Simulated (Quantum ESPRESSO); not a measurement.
**ZnS (F-43m): zone-centre phonons**

Which modes does ZnS (F-43m) have at the zone centre?

Calculated with Quantum ESPRESSO 7.5; DFT LDA, scalar-relativistic, plane waves, PseudoDojo norm-conserving pseudopotentials.

This is a report of a sequence of runs, with most program output left out.

The database entry behind the starting cell differs from later determinations by our own check (about 0.1 % short), so it need not match the best structure at ambient conditions.

## 1. Set-up

Symmetry: F-43m, No. 216, cubic system. Conventional cell: a = 5.404 Å, b = 5.404 Å, c = 5.404 Å, α = 90.00°, β = 90.00°, γ = 90.00°. Nearest to Zn lie 4 S at 2.34 Å. S has 4 Zn at 2.34 Å nearest. Farther neighbours and most contacts between anions are not listed.

Structure file:

```
CELL_PARAMETERS angstrom
-2.70200 0.00000 2.70200
0.00000 2.70200 2.70200
-2.70200 2.70200 0.00000
ATOMIC_POSITIONS crystal
Zn 0.25000 0.25000 0.25000
S 0.00000 0.00000 0.00000
```

## 2. A probe with smearing

A cheap run with smearing and empty bands tells whether the crystal has a gap, which decides between fixed occupations and smearing later on.

File probe.in:

```
 &control
    calculation='scf',
    prefix='x',
    outdir='./tmp',
    pseudo_dir='./pseudo',
    tprnfor=.true.,
    tstress=.true.,
    verbosity='high',
 /
 &system
    ibrav=2,
    celldm(1)=10.21207998,
    nat=2,
    ntyp=2,
    ecutwfc=92.0,
    occupations='smearing',
    smearing='gaussian',
    degauss=0.01,
 /
 &electrons
    conv_thr=1.0d-07,
    mixing_beta=0.7,
    electron_maxstep=100,
 /
ATOMIC_SPECIES
 Zn     65.3800  Zn.upf
 S      32.0600  S.upf
ATOMIC_POSITIONS crystal
 Zn     0.250000000   0.250000000   0.250000000
 S      0.000000000   0.000000000   0.000000000
K_POINTS automatic
 6 6 6 0 0 0
```

Command:

```console
$ OMP_NUM_THREADS=1 mpirun -n 4 pw.x -nk 4 -in probe.in > probe.out
```

The job ended after 8.4 s (4 MPI ranks of Arm Neoverse N1, shared host; 33 s of CPU time).

Numbers from this step:

* volume per atom: 19.73 Å³
* pressure: -4.388 GPa
* gap on the k-mesh: 1.857 eV

A gap of 1.9 eV opens on this mesh, so the crystal is taken as an insulator; the start stands at -4.4 GPa.

## 3. Relaxation

The relaxation runs at a cutoff a fifth above that of the response, since stress converges more slowly with the basis than frequencies do. Forces and stress are brought to rest with tight thresholds.

File relax.in:

```
 &control
    calculation='vc-relax',
    prefix='x',
    outdir='./tmp',
    pseudo_dir='./pseudo',
    tprnfor=.true.,
    tstress=.true.,
    forc_conv_thr=2.0d-05,
    etot_conv_thr=1.0d-07,
    nstep=40,
 /
 &system
    ibrav=2,
    celldm(1)=10.21207998,
    nat=2,
    ntyp=2,
    ecutwfc=110,
    occupations='fixed',
    nbnd=15,
 /
 &electrons
    conv_thr=1.0d-11,
    mixing_beta=0.7,
    electron_maxstep=100,
 /
 &ions
 /
 &cell
    press_conv_thr=0.2,
 /
ATOMIC_SPECIES
 Zn     65.3800  Zn.upf
 S      32.0600  S.upf
ATOMIC_POSITIONS crystal
 Zn     0.250000000   0.250000000   0.250000000
 S      0.000000000   0.000000000   0.000000000
K_POINTS automatic
 8 8 8 0 0 0
```

Command:

```console
$ OMP_NUM_THREADS=1 mpirun -n 4 pw.x -nk 4 -in relax.in > relax.out
```

The job ended after 1.9 min (4 MPI ranks; 7.4 min of CPU time).

Step by step:

| step | energy less that of the first step (eV) | largest force (eV/Å) | pressure (GPa) | volume (Å³) |
| --- | --- | --- | --- | --- |
| 1 | 0.0000 | 0.0000 | -4.45 | 39.45 |
| 2 | -0.0204 | 0.0000 | -2.89 | 38.57 |
| 3 | -0.0334 | 0.0000 | -0.21 | 37.26 |
| 4 | -0.0335 | 0.0000 | 0.01 | 37.16 |
| 5 | -0.0335 | 0.0000 | 0.00 | 37.17 |
| 6 | -0.0335 | 0.0000 | 0.00 | 37.17 |

| conventional cell, symmetrised | before | after | change |
| --- | --- | --- | --- |
| a (Å) | 5.404 | 5.298 | -2.0 % |
| b (Å) | 5.404 | 5.298 | -2.0 % |
| c (Å) | 5.404 | 5.298 | -2.0 % |
| volume (Å³/atom) | 19.73 | 18.58 | -5.8 % |

The relaxed structure:

```
Zn S
1.0
    -2.64876    0.00000    2.64876
     0.00000    2.64876    2.64876
    -2.64876    2.64876    0.00000
Zn S
1 1
Direct
  0.25000 0.25000 0.25000
  0.00000 0.00000 0.00000
```

The last row of the table of steps is pw.x's closing run on a basis chosen anew for the final cell, so its energy can jump.

Numbers from this step:

```yaml
volume_per_atom: 18.58 Å³
pressure: 0 GPa
gap_on_the_k_mesh: 2.123 eV
```

The volume changes by -5.8 % from the cell with which this run began.

## 4. Self-consistent run for the response

The response is built on this ground state, so it is converged far tighter than an energy would need. With a gap, occupations are fixed, which also allows the response to an electric field.

File scf.in:

```
 &control
    calculation='scf',
    prefix='x',
    outdir='./tmp',
    pseudo_dir='./pseudo',
    tprnfor=.true.,
    tstress=.true.,
 /
 &system
    ibrav=2,
    celldm(1)=10.01085497,
    nat=2,
    ntyp=2,
    ecutwfc=92.0,
    occupations='fixed',
    nbnd=15,
 /
 &electrons
    conv_thr=1.0d-12,
    mixing_beta=0.7,
    electron_maxstep=100,
 /
ATOMIC_SPECIES
 Zn     65.3800  Zn.upf
 S      32.0600  S.upf
ATOMIC_POSITIONS crystal
 Zn     0.250000000   0.250000000   0.250000000
 S      0.000000000   0.000000000   0.000000000
K_POINTS automatic
 8 8 8 0 0 0
```

Command:

```console
$ OMP_NUM_THREADS=1 mpirun -n 4 pw.x -nk 4 -in scf.in > scf.out
```

Wall time 20 s (4 MPI ranks); 80 s of CPU time.

Numbers from this step:

```
pressure : -0.001 GPa
```

The cell stands at -0.001 GPa, close enough for phonons.

## 5. Zone-centre response

At q = 0 one unit cell holds all displacements; symmetry groups them into irreducible representations that are solved one by one. The response to a field gives ε∞ and the Born charges, which polar modes need.

File ph.in:

```
phonons
 &inputph
    prefix='x',
    outdir='./tmp',
    fildyn='g.dyn',
    tr2_ph=1.0d-18,
    epsil=.true.,
 /
0.000000000000 0.000000000000 0.000000000000
```

Command:

```console
$ OMP_NUM_THREADS=1 mpirun -n 4 ph.x -nk 4 -in ph.in > ph.out
```

Wall time 10 min (4 MPI ranks); 40 min of CPU time.

Read from the output:

```yaml
miss_of_the_charge_sum_rule: 0.01927 e
largest_acoustic_frequency_at_the_zone_centre_before_the_sum_rule: 2.87 cm⁻¹
highest_optical_zone_centre_mode_no_lo_to_term: 291.2 cm⁻¹
lowest_optical_zone_centre_mode: 291.2 cm⁻¹
mean_high_frequency_dielectric_constant: 6.348
largest_born_charge_in_size_third_of_the_trace: 1.929 e
```

Born charge (rows field, columns displacement), before the sum rule (e), principal values of the symmetric part by kind of site:

| atom | atoms with these values | low | middle | high | mean |
| --- | --- | --- | --- | --- | --- |
| Zn1 | 1 | 1.91 | 1.91 | 1.91 | 1.91 |
| S2 | 1 | -1.93 | -1.93 | -1.93 | -1.93 |

In full for Zn1:

```
1.91 0.00 0.00
0.00 1.91 0.00
0.00 0.00 1.91
```

High-frequency dielectric tensor:

```
6.35 0.00 0.00
0.00 6.35 0.00
0.00 0.00 6.35
```

The acoustic modes at Γ come out as far as 2.9 cm⁻¹ from zero, where they should vanish, a small numerical error; the Born charges miss their sum rule by 0.019 e, which is good.

## 6. Zone-centre analysis

A rigid shift of the crystal must cost nothing, but grids and finite bases break this; the acoustic sum rule is imposed before the matrix is diagonalised again. With Born charges the intensities follow, and the static dielectric tensor.

File dynmat.in:

```
 &input
    fildyn='g.dyn',
    asr='simple',
    fileig='dynmat.eig',
    lperm=.true.,
 /
```

Command:

```console
$ dynmat.x -in dynmat.in > dynmat.out
```

Elapsed: 0.48 s, on 1 thread.

Read from the output:

| Item | Value |
| --- | --- |
| mean static dielectric constant | 9.022 |

Unit eigenvectors of the mass-weighted matrix after the sum rule; no LO-TO term. Modes at Γ, with each element's share of the kinetic energy:

| mode | frequency (cm⁻¹) | symmetry | Zn % | S % |
| --- | --- | --- | --- | --- |
| 1 | 0.0 | acoustic | 67 | 33 |
| 2 | 0.0 | acoustic | 67 | 33 |
| 3 | 0.0 | acoustic | 67 | 33 |
| 4 | 291.2 | T2 | 33 | 67 |
| 5 | 291.2 | T2 | 33 | 67 |
| 6 | 291.2 | T2 | 33 | 67 |

Displacements in mode 4 (291.2 cm⁻¹), the largest set to 1:
```
Zn1  0.00 -0.49  0.00
S2   0.00  1.00  0.00
```

Degenerate modes summed, no LO-TO term. Lines of the infrared spectrum (strongest = 100):

| position (cm⁻¹) | lines merged | label | IR intensity, relative |
| --- | --- | --- | --- |
| 291 | 3 | T2 | 100 |

Static dielectric tensor (ions relaxed, fixed cell):

```
9.02 0.00 0.00
0.00 9.02 0.00
0.00 0.00 9.02
```

The rule moves no optical mode by more than 0.1 cm⁻¹.

## 7. The LO-TO splitting (1 0 0)

A longitudinal polar mode sets up a macroscopic field that stiffens it; the term hangs on the direction from which q goes to zero.

File dynmat.in:

```
 &input
    fildyn='g.dyn',
    asr='simple',
    fileig='dynmat.eig',
    q(1)=1.0,
    q(2)=0.0,
    q(3)=0.0,
 /
```

Command:

```console
$ dynmat.x -in dynmat.in > dynmat.out
```

Run time: 0.48 s. Hardware: 1 thread.

This step gave:

* highest mode moved by the LO-TO term: 347.1 cm⁻¹

Zone-centre frequencies as printed; negative means imaginary. Modes:

| mode | frequency (cm⁻¹) |
| --- | --- |
| 1 | 0 |
| 2 | 0 |
| 3 | 0 |
| 4 | 291.2 |
| 5 | 291.2 |
| 6 | 347.1 |

The field moves one mode, from 291 to 347 cm⁻¹; the others stay.

## 8. What came out

| Property | Result |
| --- | --- |
| space group after relaxation | F-43m |
| volume per atom | 18.6 Å³ |
| gap on the k-mesh | 2.12 eV |
| highest optical zone-centre mode (no LO-TO term) | 291.2 cm⁻¹ |
| highest mode moved by the LO-TO term | 347.1 cm⁻¹ |
| mean high-frequency dielectric constant | 6.35 |
| largest Born charge in size (third of the trace) | 1.93 e |
| mean static dielectric constant | 9.02 |
| imaginary optical modes at the zone centre (no q mesh in this session) | none |

In words: At the LDA level the optical modes of ZnS (F-43m) at the zone centre (no LO-TO term) lie at 291 cm⁻¹. Along the directions run, the highest mode that the macroscopic field moves lies at 347 cm⁻¹. Lattice motion raises the mean dielectric constant from 6.348 to 9.022. The Born charge of Zn is 1.910 e against a formal charge of +2, close to the ionic value. The Lyddane-Sachs-Teller relation holds: (ωLO/ωTO)² is 1.42 and ε₀/ε∞ is 1.42. These are harmonic frequencies at zero temperature: anharmonic shifts and linewidths and thermal expansion are left out.

[Host names and launcher messages were left out of these logs when they were recorded.]

[Logs are printed without paths, hosts, clocks, repeated set-up lines and the standing remarks that a program may print on its own settings, such as how far it seeks lower states.]

[Hosts, paths, dates, database ids (printed as entryN), source tags and the programs' standing remarks are cut or masked in the printed files.]
